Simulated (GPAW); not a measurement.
# A GW chain in GPAW: Li2HN (R3m)

Wanted: ground state, empty states, screening and self-energy for Li2HN (R3m).

Main program and level: GPAW 26.7.0; LDA and many-body steps on it, plane waves.

## (1) Set-up

The structure is trigonal, space group R3m (No. 160). The conventional cell has a = 3.603 Å, b = 3.603 Å, c = 9.097 Å, α = 90.00°, β = 90.00°, γ = 120.00°. Nearest to Li lie 1 H at 1.76 Å and 3 N at 2.09 Å. Nearest to Li lie 4 N at 2.07 to 2.29 Å and 3 H at 2.08 Å. Nearest to H lie 1 N at 1.03 Å and 4 Li at 1.76 to 2.08 Å. Nearest to N lie 1 H at 1.03 Å and 7 Li at 2.07 to 2.29 Å. Farther neighbours and most contacts between anions are not listed.

Coordinates:

```cif
data_structure
_symmetry_space_group_name_H-M 'R3m:H'
_symmetry_Int_Tables_number 160
_cell_length_a 3.6031
_cell_length_b 3.6031
_cell_length_c 9.0970
_cell_angle_alpha 90.000
_cell_angle_beta 90.000
_cell_angle_gamma 120.000
_cell_volume 102.28
loop_
_atom_site_label
_atom_site_type_symbol
_atom_site_symmetry_multiplicity
_atom_site_Wyckoff_symbol
_atom_site_fract_x
_atom_site_fract_y
_atom_site_fract_z
_atom_site_occupancy
Li1 Li 3 a 0.66667 0.33333 0.05112 1
Li2 Li 3 a 0.00000 0.00000 0.25275 1
H1 H 3 a 0.66667 0.33333 0.24482 1
N1 N 3 a 0.00000 0.00000 0.02497 1
```

The cell and positions are those that the Materials Project relaxed with its own functionals (PBE, PBE+U or r2SCAN), kept fixed.

## (2) Ground state

This step: GPAW 26.7.0; DFT, LDA, plane waves, PAW.

The ground-state density comes first.

Contents of run.py:

```python
import json
import numpy as np
from gpaw.mpi import world
from ase import Atoms
from gpaw import GPAW, PW, FermiDirac

atoms = Atoms(['Li', 'Li', 'H', 'N'],
    cell=[[1.8015508543, 1.0401258707, 3.0323412269],
      [-1.8015508543, 1.0401258707, 3.0323412269],
      [0.0000000000, -2.0802517414, 3.0323412269]],
    scaled_positions=[[0.2822100000, 0.2822100000, 0.2822100000],
      [0.7472460000, 0.7472460000, 0.7472460000],
      [0.0885170000, 0.0885170000, 0.0885170000],
      [0.9750260000, 0.9750260000, 0.9750260000]],
    pbc=(True, True, True))
calc = GPAW(mode=PW(600),
    xc='LDA',
    kpts={'size': (8, 8, 8), 'gamma': True},
    occupations=FermiDirac(0.001),
    nbands=-8,
    convergence={'density': 1e-6, 'bands': -3},
    maxiter=100,
    txt='gs.txt')
atoms.calc = calc
res = {'energy': atoms.get_potential_energy()}
kpts = calc.get_ibz_k_points()
res['kpts'] = kpts
res['eigenvalues'] = [calc.get_eigenvalues(kpt=k) for k in range(len(kpts))]
res['n_electrons'] = calc.get_number_of_electrons()
calc.write('gs.gpw')

if world.rank == 0:
    with open('result.json', 'w') as f:
        json.dump(res, f, default=lambda x: x.tolist())
```

Run with:

```bash
mpirun -n 4 gpaw python run.py
```

The program printed:

```text
__  _  _
 | _ |_)|_||  |
 |__||  | ||/\| - 26.7.0

Input parameters:
  mode=PW(ecut=600.0),
  convergence={'density': 1e-06, 'bands': -3},
  kpts=MonkhorstPack(size=(8, 8, 8), gamma=True),
  maxiter=100,
  nbands=-8,
  occupations=Occupations(name='fermi-dirac', width=0.001, fixmagmom=False),
  xc=XC(name='LDA')
  [... matrices ...]
Diagonalizing LCAO Hamiltonian
Converting LCAO to pw mode

       N

       Li

       Li

       H

Atoms  # Å, Bohr magnetons
|   | symbol |        x |         y |        z |    initial magnetic moments |
| 0 |     Li | 0.000000 | -0.000000 | 2.567271 | ( 0.0000,  0.0000,  0.0000) |
| 1 |     Li | 0.000000 | -0.000000 | 6.797715 | ( 0.0000,  0.0000,  0.0000) |
| 2 |      H | 0.000000 | -0.000000 | 0.805241 | ( 0.0000,  0.0000,  0.0000) |
| 3 |      N | 0.000000 |  0.000000 | 8.869835 | ( 0.0000,  0.0000,  0.0000) |

Unit cell  # Å
| periodic |         x |         y |        z |  lengths |    angles |
|      yes |  1.801551 |  1.040126 | 3.032341 | 3.677301 | 58.669492 |
|      yes | -1.801551 |  1.040126 | 3.032341 | 3.677301 | 58.669492 |
|      yes |  0.000000 | -2.080252 | 3.032341 | 3.677301 | 58.669492 |

Number of symmetries: 6
Symmetry operations  # r_c * U_cc + t_c -> r_c
|   | kind |            matrix            |
| 0 |  E   |  1, 0, 0,  0, 1, 0,  0, 0, 1 |
| 1 |  σ   |  1, 0, 0,  0, 0, 1,  0, 1, 0 |
| 2 |  σ   |  0, 1, 0,  1, 0, 0,  0, 0, 1 |
| 3 |  C3  |  0, 1, 0,  0, 0, 1,  1, 0, 0 |
| 4 |  C3  |  0, 0, 1,  1, 0, 0,  0, 1, 0 |
| 5 |  σ   |  0, 0, 1,  0, 1, 0,  1, 0, 0 |

BZ-sampling:
  Number of BZ points: 512
  Number of IBZ points: 65

  Monkhorst-Pack size: [8, 8, 8]
  Monkhorst-Pack shift: [0.0625, 0.0625, 0.0625]

K-points  # in reciprocal-cell coordinates
|     |                                coordinates |     weight |
|   0 | (  0.00000000,   0.00000000,   0.00000000) | 0.00195312 |
|   1 | (  0.12500000,   0.00000000,  -0.12500000) | 0.01171875 |
|   2 | (  0.12500000,   0.00000000,   0.00000000) | 0.01171875 |
|   3 | (  0.12500000,   0.12500000,  -0.12500000) | 0.01171875 |
|   4 | (  0.12500000,   0.12500000,   0.00000000) | 0.01171875 |
|   5 | (  0.12500000,   0.12500000,   0.12500000) | 0.00390625 |
|   6 | (  0.25000000,  -0.12500000,  -0.12500000) | 0.01171875 |
|   7 | (  0.25000000,   0.00000000,  -0.25000000) | 0.01171875 |
|   8 | (  0.25000000,   0.00000000,  -0.12500000) | 0.02343750 |
|   9 | (  0.25000000,   0.00000000,   0.00000000) | 0.01171875 |
| ... |                                            |            |
|  64 | (  0.50000000,   0.50000000,   0.50000000) | 0.00195312 |

Plane wave coefficients: 1153
Cutoff: 600.0 eV

Spin-components: 1 (collinear spins)
Bands:           12
Projectors:      14
Spin-degeneracy: 2
Datatype:        complex128

  Storage: CPU
  Wave functions: 14_164_800 bytes (3_541_200 per core)
  Projectors: 28_329_600 bytes (7_082_400 per core)
  [... matrices ...]
Parallelization:
  kpt:    4
  domain: 1
  band:   1

Density:
  Valence electrons: 8.0
  Components: 1
  Grid points: [21 21 21]
  Charge: 0.0  # |e|

Potential:
  Grid points: [21 21 21]

species:
  Li:
    name:    Lithium
    Z:       3.0
    valence: 1
    core:    2
    charge:  0.0  # [|e|]
    compensation charges:
      type: gauss
      rc: 0.33  # [Å]
      lmax: 2
    cutoffs:
      filter: 1.91  # [Å]
      core: 2.55  # [Å]
    projectors
    | kind |    occ | energy [eV] | rcut [Å] |
    |   2s |  1.000 |      -2.874 |    1.058 |
    |   2p |  0.000 |      -1.126 |    1.058 |
    |    s |        |      24.338 |    1.058 |

    Using partial waves for Li as LCAO basis

  H:
    name:    Hydrogen
    Z:       1.0
    valence: 1
    core:    0
    charge:  0.0  # [|e|]
    compensation charges:
      type: gauss
      rc: 0.15  # [Å]
      lmax: 2
    cutoffs:
      filter: 0.85  # [Å]
      core: 0.53  # [Å]
    projectors
    | kind |    occ | energy [eV] | rcut [Å] |
    |   1s |  1.000 |      -6.353 |    0.476 |
    |    s |        |      20.858 |    0.476 |
    |    p |        |       0.000 |    0.476 |

    Using partial waves for H as LCAO basis

  N:
    name:    Nitrogen
    Z:       7.0
    valence: 5
    core:    2
    charge:  0.0  # [|e|]
    compensation charges:
      type: gauss
      rc: 0.18  # [Å]
      lmax: 2
    cutoffs:
      filter: 1.11  # [Å]
      core: 0.96  # [Å]
    projectors
    | kind |    occ | energy [eV] | rcut [Å] |
    |   2s |  2.000 |     -18.420 |    0.603 |
    |   2p |  3.000 |      -7.237 |    0.529 |
    |    s |        |       8.791 |    0.603 |
    |    p |        |      19.974 |    0.529 |
    |    d |        |       0.000 |    0.577 |

    Using partial waves for N as LCAO basis

Reference energy: -1882.220993  # eV

eigensolver:
  PPCG
  Converge bands: -3
  niter=2

density mixing:
  MSR1-Mixer
  Pratt-step length: 0.05
  Maximum mixing coefficient: 0.75
  Old densities: 10
  SVD Regularization: 0.005
  Good broyden scale: 1.0
  Trust region scale: 1.0
  Backstep threshold: 4.0
  History deletion threshold: 6.0
  Fourier metric: weight=20.0, sigma=0.015

occupation numbers:
  Fermi-Dirac:
    width: 0.0010  # eV

poisson solver:
  ecut: 4800.0  # eV

xc functional:
  name: None

Initialization done in: 0.981 s

convergence criteria:
- Maximum integral of absolute [dens]ity change: 1e-06 electrons / valence electron
- Maximum [total energy] change in last 3 cyles: 0.0005 eV / valence electron
- Maximum integral of absolute [eigenst]ate change: 4e-08 eV^2 / valence electron
maximum number of iterations: 100

SCF iterations
|iter     |     time |      energy | eigst |  dens |
|iter:   1|  |  -19.853538 | +1.17 |       |
|iter:   2|  |  -19.477154 | -0.97 | -0.61 |
|iter:   3|  |  -18.478937 | -0.84 | -0.66 |
|iter:   4|  |  -18.453038 | -2.63 | -1.20 |
|iter:   5|  |  -18.446126 | -3.09 | -1.51 |
|iter:   6|  |  -18.446128 | -4.82 | -2.60 |
|iter:   7|  |  -18.446138c| -5.79 | -3.01 |
|iter:   8|  |  -18.446138c| -7.14 | -3.77 |
|iter:   9|  |  -18.446138c| -8.14c| -4.78 |
|iter:  10|  |  -18.446138c| -9.09c| -5.39 |
|iter:  11|  |  -18.446138c| -9.97c| -6.11c|

Converged in 11 steps
SCF loop duration: 4.031 s (0.366 s/step)
Energy contributions relative to reference atoms: (reference = -1882.220993)
  [... matrices ...]
Energy contributions:
  Kinetic:          16.157772
  Coulomb:         -14.668116
  Zero:             -0.023355
  External:          0.000000
  Xc:              -19.912439
  Entropy:          -0.000000
  Spinorbit:         0.000000
  ----------------------------
  Free energy:     -18.446138
  Extrapolated:    -18.446138

dipole moment: (0.000000, -0.000000, 17.287241)  # |e|*Ang

Fermi level: 1.656
Eigenvalues  # (at kpt = [0.000, 0.000, 0.000])
| band index |      eig [eV] | occ [0-2] |
|          0 |       -12.525 |     2.000 |
|          1 |        -1.812 |     2.000 |
|          2 |         1.493 |     2.000 |
|          3 |         1.493 |     2.000 |
|          4 |         3.912 |     0.000 |
|          5 |         8.139 |     0.000 |
|          6 |         9.707 |     0.000 |
|          7 |         9.707 |     0.000 |
|          8 |        14.183 |     0.000 |
|          9 |        16.029 |     0.000 |
|         10 |        16.032 |     0.000 |
|         11 |        16.463 |     0.000 |

Gap: 2.419 eV
Transition (v -> c):
  (s=0, k=0, n=3, [0.00, 0.00, 0.00]) -> (s=0, k=0, n=4, [0.00, 0.00, 0.00])
No difference between direct/indirect transitions
# Writing to gs.gpw (mode='')
  [... matrices ...]
```

It took 6.5 s on 4 MPI ranks of Arm Neoverse V2, shared host; peak memory 0.62 GiB; 26 s of CPU time.

Numbers from this step:

```
total energy               : -18.45 eV
gap                        : 2.419 eV
k of the valence top       : 0, 0, 0
k of the conduction bottom : 0, 0, 0
least direct gap           : 2.419 eV
```

The gap is direct, at Γ.

## (3) Bands along the symmetry lines

The cheap functional maps the bands first; the places of the edges decide which points the dearer methods must see.

Contents of run.py:

```python
import json
import numpy as np
from gpaw.mpi import world
from gpaw import GPAW

path = [[0.000000, 0.000000, 0.000000],
    [-0.062500, -0.062500, -0.062500],
    [-0.125000, -0.125000, -0.125000],
    [-0.187500, -0.187500, -0.187500],
    [-0.250000, -0.250000, -0.250000],
    [-0.312500, -0.312500, -0.312500],
    [-0.375000, -0.375000, -0.375000],
    [-0.437500, -0.437500, -0.437500],
    [-0.500000, -0.500000, -0.500000],
    [-0.500000, -0.468138, -0.531862],
    [-0.500000, -0.436276, -0.563724],
    [-0.500000, -0.404414, -0.595586],
    [-0.500000, -0.372552, -0.627448],
    [-0.500000, -0.340690, -0.659310],
    [-0.500000, -0.308828, -0.691172],
    [-0.500000, -0.276966, -0.723034],
    [-0.500000, -0.245104, -0.754896],
    [-0.245104, 0.245104, -0.500000],
    [-0.214466, 0.214466, -0.500000],
    [-0.183828, 0.183828, -0.500000],
    [-0.153190, 0.153190, -0.500000],
    [-0.122552, 0.122552, -0.500000],
    [-0.091914, 0.091914, -0.500000],
    [-0.061276, 0.061276, -0.500000],
    [-0.030638, 0.030638, -0.500000],
    [0.000000, 0.000000, -0.500000],
    [0.000000, 0.000000, -0.437500],
    [0.000000, 0.000000, -0.375000],
    [0.000000, 0.000000, -0.312500],
    [0.000000, 0.000000, -0.250000],
    [0.000000, 0.000000, -0.187500],
    [0.000000, 0.000000, -0.125000],
    [0.000000, 0.000000, -0.062500],
    [0.000000, 0.000000, 0.000000],
    [0.000000, 0.046569, -0.046569],
    [0.000000, 0.093138, -0.093138],
    [0.000000, 0.139707, -0.139707],
    [0.000000, 0.186276, -0.186276],
    [0.000000, 0.232845, -0.232845],
    [0.000000, 0.279414, -0.279414],
    [0.000000, 0.325983, -0.325983],
    [0.000000, 0.372552, -0.372552],
    [-0.372552, 0.000000, -0.627448],
    [-0.388483, 0.000000, -0.611517],
    [-0.404414, 0.000000, -0.595586],
    [-0.420345, 0.000000, -0.579655],
    [-0.436276, 0.000000, -0.563724],
    [-0.452207, 0.000000, -0.547793],
    [-0.468138, 0.000000, -0.531862],
    [-0.484069, 0.000000, -0.515931],
    [-0.500000, 0.000000, -0.500000],
    [-0.437500, 0.000000, -0.437500],
    [-0.375000, 0.000000, -0.375000],
    [-0.312500, 0.000000, -0.312500],
    [-0.250000, 0.000000, -0.250000],
    [-0.187500, 0.000000, -0.187500],
    [-0.125000, 0.000000, -0.125000],
    [-0.062500, 0.000000, -0.062500],
    [0.000000, 0.000000, 0.000000]]
calc = GPAW('gs.gpw').fixed_density(kpts=path,
    symmetry='off',
    nbands=14,
    convergence={'bands': 10},
    txt='bands.txt')
res = {}
kpts = calc.get_ibz_k_points()
res['kpts'] = kpts
res['eigenvalues'] = [calc.get_eigenvalues(kpt=k) for k in range(len(kpts))]
res['n_electrons'] = calc.get_number_of_electrons()

if world.rank == 0:
    with open('result.json', 'w') as f:
        json.dump(res, f, default=lambda x: x.tolist())
```

Run with:

```bash
mpirun -n 4 gpaw python run.py
```

The program printed:

```text
Diagonalizing LCAO Hamiltonian
Converting LCAO to pw mode
convergence criteria:
- Maximum integral of absolute [eigenst]ate change: 4e-08 eV^2 / valence electron
maximum number of iterations: 100

SCF iterations
|iter     |     time |      energy | eigst |  dens |
|iter:   1|  |             | +1.47 |       |
|iter:   2|  |             | -0.05 |       |
|iter:   3|  |             | -1.84 |       |
|iter:   4|  |             | -3.50 |       |
|iter:   5|  |             | -5.05 |       |
|iter:   6|  |             | -6.46 |       |
|iter:   7|  |             | -7.69c|       |
SCF steps: 7
  __  _  _
 | _ |_)|_||  |
 |__||  | ||/\| - 26.7.0

Input parameters:
  mode=PW(ecut=600.0),
  convergence={'bands': 10},
  gpts=array([21, 21, 21]),
  kpts=KPoints(kpts=array([[ 0.      ,  0.      ,  0.      ],
         [-0.0625  , -0.0625  , -0.0625  ],
         [-0.125   , -0.125   , -0.125   ],
         [-0.1875  , -0.1875  , -0.1875  ],
[...]
[-0.5     , -0.468138, -0.531862],
         [-0.5     , -0.436276, -0.563724],
         [-0.5     , -0.404414, -0.595586],
         [-0.5     , -0.372552, -0.627448],
[...]
[-0.5     , -0.308828, -0.691172],
         [-0.5     , -0.276966, -0.723034],
         [-0.5     , -0.245104, -0.754896],
         [-0.245104,  0.245104, -0.5     ],
         [-0.214466,  0.214466, -0.5     ],
         [-0.183828,  0.183828, -0.5     ],
[...]
[-0.122552,  0.122552, -0.5     ],
         [-0.091914,  0.091914, -0.5     ],
         [-0.061276,  0.061276, -0.5     ],
         [-0.030638,  0.030638, -0.5     ],
         [ 0.      ,  0.      , -0.5     ],
         [ 0.      ,  0.      , -0.4375  ],
         [ 0.      ,  0.      , -0.375   ],
[...]
[ 0.      ,  0.      , -0.0625  ],
         [ 0.      ,  0.      ,  0.      ],
         [ 0.      ,  0.046569, -0.046569],
         [ 0.      ,  0.093138, -0.093138],
         [ 0.      ,  0.139707, -0.139707],
[...]
[ 0.      ,  0.325983, -0.325983],
         [ 0.      ,  0.372552, -0.372552],
         [-0.372552,  0.      , -0.627448],
         [-0.388483,  0.      , -0.611517],
         [-0.404414,  0.      , -0.595586],
[...]
[-0.468138,  0.      , -0.531862],
         [-0.484069,  0.      , -0.515931],
[...]
[-0.125   ,  0.      , -0.125   ],
         [-0.0625  ,  0.      , -0.0625  ],
         [ 0.      ,  0.      ,  0.      ]])),
  maxiter=100,
  nbands=14,
  occupations=Occupations(name='fermi-dirac', width=0.001, fixmagmom=False),
  parallel={},
  symmetry=Symmetry(point_group=False, time_reversal=False),
  xc=XC(name='LDA')
  [... matrices ...]
timing:  # [seconds]
  Total: 0.025  # ━━━━━━━━━━━━━━━━━━━━━━━━━━━━━━━━━━━━━━━━━━━━━━━━━━━━━━━━━━━
```

Elapsed: 5 s, on 4 MPI ranks; peak memory 0.65 GiB; 20 s of CPU time.

This step gave:

| Property | Result |
| --- | --- |
| gap | 2.419 eV |
| k of the valence top | 0, 0, 0 |
| k of the conduction bottom | 0, 0, 0 |
| least direct gap | 2.419 eV |

The gap is 2.419 eV, as in the run before at this level.

The electronic bands at the labelled points (eV, zero at the top of the highest filled band; v1 is the highest filled band, c1 the lowest empty one):

```
     point      v4     v3     v2     v1    c1    c2     c3     c4
         Γ  -14.02  -3.30   0.00   0.00  2.42  6.65   8.21   8.21
   halfway  -13.81  -4.76  -0.24  -0.24  3.90  7.14   8.62   8.62
         T  -13.56  -5.91  -0.44  -0.44  5.57  7.19   8.34   8.34
   halfway  -13.55  -5.58  -1.10  -0.89  4.95  7.44   8.70   9.42
        H2  -13.58  -4.77  -1.96  -1.51  4.49  6.72   9.34  10.07
jump to H0  -13.58  -4.77  -1.96  -1.51  4.49  6.72   9.34  10.07
   halfway  -13.66  -4.23  -2.36  -1.09  4.72  6.06   9.24   9.87
         L  -13.71  -4.23  -2.24  -0.55  4.59  6.91   8.11   8.33
   halfway  -13.87  -3.71  -1.43  -0.30  3.63  6.85   8.51   8.68
         Γ  -14.02  -3.30   0.00   0.00  2.42  6.65   8.21   8.21
   halfway  -13.82  -3.67  -1.85  -0.67  4.13  6.35   8.54   9.50
        S0  -13.60  -4.49  -2.20  -1.38  3.81  7.23   9.73  10.22
jump to S2  -13.60  -4.49  -2.20  -1.38  3.81  7.23   9.73  10.22
   halfway  -13.59  -4.67  -1.82  -1.47  3.06  7.65   9.87  10.32
         F  -13.58  -4.73  -1.63  -1.48  2.71  7.64  10.14  10.45
   halfway  -13.81  -4.12  -1.06  -0.82  3.52  6.94   8.96   9.23
         Γ  -14.02  -3.30   0.00   0.00  2.42  6.65   8.21   8.21
```

The electronic bands as a text plot (rows in eV, shown from -8.0 to 8.4 only; labels by their first letter):

```
    8.1 |+++    +++            +++++   ++++++                  ++
    7.4 |    ++++++++++                            ++++++++
    6.7 |++++          +++    +++++++++++++++    ++        ++++++
    6.0 |                 ++++               ++++
    5.3 |       +++++
    4.7 |     ++     +++++++++++++             ++++
    4.0 |    +                    ++         ++    +
    3.3 |   +                       ++     ++       +    ++++++
    2.6 |+++                          +++++          ++++      ++
    1.9 |
    1.2 |
    0.6 |
   -0.1 |*********                 **********                 ***
   -0.8 |         *****     *******  **    * ****         ****
   -1.5 |             ******       **       *    **********
   -2.2 |               ***********          ********
   -2.9 |
   -3.6 |***                       *************             ****
   -4.2 |   *            **********             ****     ****
   -4.9 |    **        **                           *****
   -5.6 |      ********
   -6.3 |
   -7.0 |
   -7.7 |
         Γ       T     H|H     L        Γ         S|S F         Γ
```

## (4) Empty states on the mesh, 4×4×4 mesh, 228 bands

The sums over transitions need many empty states on a uniform mesh; this step solves for them.

Contents of run.py:

```python
import json
import numpy as np
from gpaw.mpi import world
from gpaw import GPAW

calc = GPAW('gs.gpw').fixed_density(kpts={'size': (4, 4, 4), 'gamma': True},
    parallel={'domain': 1, 'band': 1},
    txt='nscf.txt')
calc.diagonalize_full_hamiltonian(nbands=228)
calc.write('full.gpw', mode='all')
res = {}
kpts = calc.get_ibz_k_points()
res['kpts'] = kpts
res['eigenvalues'] = [calc.get_eigenvalues(kpt=k) for k in range(len(kpts))]
res['n_electrons'] = calc.get_number_of_electrons()

if world.rank == 0:
    with open('result.json', 'w') as f:
        json.dump(res, f, default=lambda x: x.tolist())
```

Run with:

```bash
mpirun -n 4 gpaw python run.py
```

The program printed:

```text
Diagonalizing LCAO Hamiltonian
Converting LCAO to pw mode
convergence criteria:
- Maximum integral of absolute [eigenst]ate change: 4e-08 eV^2 / valence electron
maximum number of iterations: 100

SCF iterations
|iter     |     time |      energy | eigst |  dens |
|iter:   1|  |             | +1.20 |       |
|iter:   2|  |             | -1.04 |       |
|iter:   3|  |             | -2.71 |       |
|iter:   4|  |             | -4.46 |       |
|iter:   5|  |             | -5.83 |       |
|iter:   6|  |             | -7.37 |       |
|iter:   7|  |             | -8.01c|       |
SCF steps: 7
  __  _  _
 | _ |_)|_||  |
 |__||  | ||/\| - 26.7.0

Input parameters:
  mode=PW(ecut=600.0),
  convergence={'density': 1e-06, 'bands': -3},
  gpts=array([21, 21, 21]),
  kpts=MonkhorstPack(size=(4, 4, 4), gamma=True),
  maxiter=100,
  nbands=12,
  occupations=Occupations(name='fermi-dirac', width=0.001, fixmagmom=False),
  parallel={'domain': 1, 'band': 1},
  xc=XC(name='LDA')
Matrix size: 1140x1140
# Writing to full.gpw (mode='all')
  [... matrices ...]

timing:  # [seconds]
  Total: 7.027  # ━━━━━━━━━━━━━━━━━━━━━━━━━━━━━━━━━━━━━━━━━━━━━━━━━━━━━━━━━━━
```

Wall time 9.8 s (4 MPI ranks); peak memory 1.1 GiB.

Numbers from this step:

- gap: 2.419 eV
- k of the valence top: 0, 0, 0
- k of the conduction bottom: 0, 0, 0
- least direct gap: 2.419 eV
- k points computed: 13
- lowest point of the top converged band, above the valence top: 192.5220 eV

On this mesh the gap is 2.419 eV.

[end of part 1 of 2]

[Paths, hosts, dates, memory and timing lines, banners, echoed tables and standing remarks are left out of the program output.]

[Logs are printed without paths, hosts, clocks, repeated set-up lines and the standing remarks that a program may print on its own settings, such as how far it seeks lower states.]

[Runs of the session that timed out or met a known fault of the program may be left out.]

[Hosts, paths, dates, database ids (printed as entryN), source tags and the programs' standing remarks are cut or masked in the printed files.]
